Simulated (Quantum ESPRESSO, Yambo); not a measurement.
An input for Yambo 5.3.0 (BiSI (Pnma)):

```
HF_and_locXC
gw0
dyson
ppa
em1d
rim_cut
RandQpts= 1000000
RandGvec= 59 RL
EXXRLvcs= 76 Ry
VXCRLvcs= 304 Ry
Chimod= "HARTREE"
% BndsRnXp
 1 | 234 |
%
NGsBlkXp= 5.5 Ry
% LongDrXp
 1 | 1 | 1 |
%
% GbndRnge
 1 | 234 |
%
DysSolver= "n"
ExtendOut
PPAPntXp= 27.21138 eV
% QPkrange
 3 | 3 | 91 | 94 |
 1 | 1 | 91 | 94 |
%
QpgFull
```

The database entry behind the starting cell differs from later determinations by our own check (about 0.6 % short), so it need not match the best structure at ambient conditions.

```sh
OMP_NUM_THREADS=2 mpirun -n 16 yambo -F gw4.in -J gw4,gw1_W -C gw4 > gw4.log
```

The stored states that it reads are on a 2×4×2 mesh. Symmetry: Pnma, No. 62, orthorhombic system. Conventional cell: a = 8.460 Å, b = 4.140 Å, c = 10.150 Å, α = 90.00°, β = 90.00°, γ = 90.00°. Nearest to Bi lie 3 S at 2.70 to 2.73 Å and 2 I at 3.00 Å. S has 3 Bi at 2.70 to 2.73 Å nearest. I has 2 Bi at 3.00 Å nearest. Farther neighbours and most contacts between anions are not listed.

Q: Estimate wall time and host memory on 16 MPI ranks of Arm Neoverse V2, shared host.

It took 62 s; on shared hardware allow 31 s to 2.1 min. Peak host memory was 43 GiB.

The screening grows as filled bands × empty bands × pairs of k points, times the square of the screening basis for the matrix.

[Paths, hosts, dates, memory and timing lines, banners, echoed tables and standing remarks are left out of the program output.]

[Logs are printed without paths, hosts, clocks, repeated set-up lines and the standing remarks that a program may print on its own settings, such as how far it seeks lower states.]

[Runs of the session that timed out or met a known fault of the program may be left out.]

[Hosts, paths, dates, database ids (printed as entryN), source tags and the programs' standing remarks are cut or masked in the printed files.]

[This study's Quantum ESPRESSO runs used version 7.5.]
